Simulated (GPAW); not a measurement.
Two runs on MgCdTe2 (P-4m2).

```
Mg Cd Te
1.0
     4.61362    0.00000    0.00000
     0.00000    4.61362    0.00000
     0.00000    0.00000    6.49047
Mg Cd Te
1 1 2
Direct
  0.50000 0.50000 0.50000
  0.00000 0.00000 0.00000
  0.00000 0.50000 0.25545
  0.50000 0.00000 0.74455
```

The cell and positions are those that the Materials Project relaxed with its own functionals (PBE, PBE+U or r2SCAN), kept fixed. Spin-orbit coupling is left out unless a run names it.

The first (GPAW, G0W0 on LDA, PAW, 2×2×2 mesh, 216 bands, screening to 78 eV, Godby-Needs plasmon pole) moved the gap on the mesh from 1.22 eV to 2.28 eV.

Question: What gap does the second give (GPAW, one-shot HSE06 on LDA, PAW, 2×2×2 mesh, static)?

2.32 eV, that is +0.04 eV from the first. A hybrid holds a fixed share of exchange, and no screening is computed.

The 2×2×2 mesh is coarse for this cell, which bears on the long-range parts of exchange and screening.

Wall times in the study that this comes from, which may hold more runs than are used here (GPAW, MgCdTe2, 4 atoms, cutoff 450 eV), all on 4 MPI ranks of Arm Neoverse V2, shared host:

| run | level | k-mesh | bands | screening cutoff | frequencies | wall time |
| --- | --- | --- | --- | --- | --- | --- |
| SCF | LDA | 6×6×4 | – | – | – | 9.7 s |
| states at fixed density | LDA | 2×2×2 | 474 | – | – | 47 s |
| G0W0 | LDA | 2×2×2 | 216 | 78 eV | plasmon pole | 20 s |
| hybrid levels | HSE06 on LDA | 2×2×2 | – | – | – | 2.4 s |

Each time is that of one step. Some steps read the files of earlier runs, which need not all be listed here.

[Paths, hosts, dates, memory and timing lines, banners, echoed tables and standing remarks are left out of the program output.]

[Logs are printed without paths, hosts, clocks, repeated set-up lines and the standing remarks that a program may print on its own settings, such as how far it seeks lower states.]

[Runs of the session that timed out or met a known fault of the program may be left out.]

[Hosts, paths, dates, database ids (printed as entryN), source tags and the programs' standing remarks are cut or masked in the printed files.]
